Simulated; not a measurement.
```xyz
8
Lattice="2.018 -6.457 0.000 2.018 6.457 0.000 0.000 0.000 6.180" Properties=species:S:1:pos:R:3 pbc="T T T" subject="Collinear magnetic orders of BaCoSO" method="PBE with U = 3.5 eV on Co d; plane-wave spin-polarised DFT, collinear, PAW, self-consistent single point; PAW set soft_1 (and 2 further levels or steps)" program="unnamed code" settings_of_one_run="cutoff 420 eV, 6×6×6 k-mesh, Fermi-Dirac occupations, smearing width 0.05 eV, start orbitals atoms, PAW set soft 1" cost="4 runs, 81 min in all on 4 threads of Arm Neoverse N1, shared host (the runs of this entry)" notes="In doubt: warnings of the run leave room for a lower electronic state (in some of the runs), so energies may not be the lowest and differences between runs may mislead. Functional: PBE with U = 3.5 eV on Co d. The cell is a computed entry of a database, at its computed volume; whether it is the phase that this substance takes at low temperature was not checked, so the results belong to this structure alone. A coupling run on the lowest state with moments reads a negative rotation (-33 meV a cell at q = (0.20, 0.30, 0.00) of its cell, a point of a coarse mesh), so another order, collinear or not, may lie lower; for orders in the ranking the self-consistent energies outweigh this reading." lowest_state_found="antiferromagnetic (initial antiferro +−)" largest_site_moment_in_that_state="2.32 μB" net_moment_a_cell_in_that_state="0 μB" next_state="ferromagnetic, 75.5 meV a magnetic atom higher"
Ba    2.018   -1.467    1.545
Ba    2.018    1.467    4.635
Co    2.018   -5.238    1.545
Co    2.018    5.238    4.635
S     2.018    2.459    1.545
S     2.018   -2.459    4.635
O     0.000    0.000    3.090
O     0.000    0.000    0.000
```

[Logs and program files are shortened in this print: banners, set-up blocks, solver, clock and traceback lines can be left out without a mark of their own.]

[Logs are printed without paths, hosts, clocks, repeated set-up lines and the standing remarks that a program may print on its own settings, such as how far it seeks lower states.]

[Hosts, paths, dates, database ids (printed as entryN), source tags and the programs' standing remarks are cut or masked in the printed files.]

[Where a cell is said to come from a database of computed structures, the database is the Materials Project.]
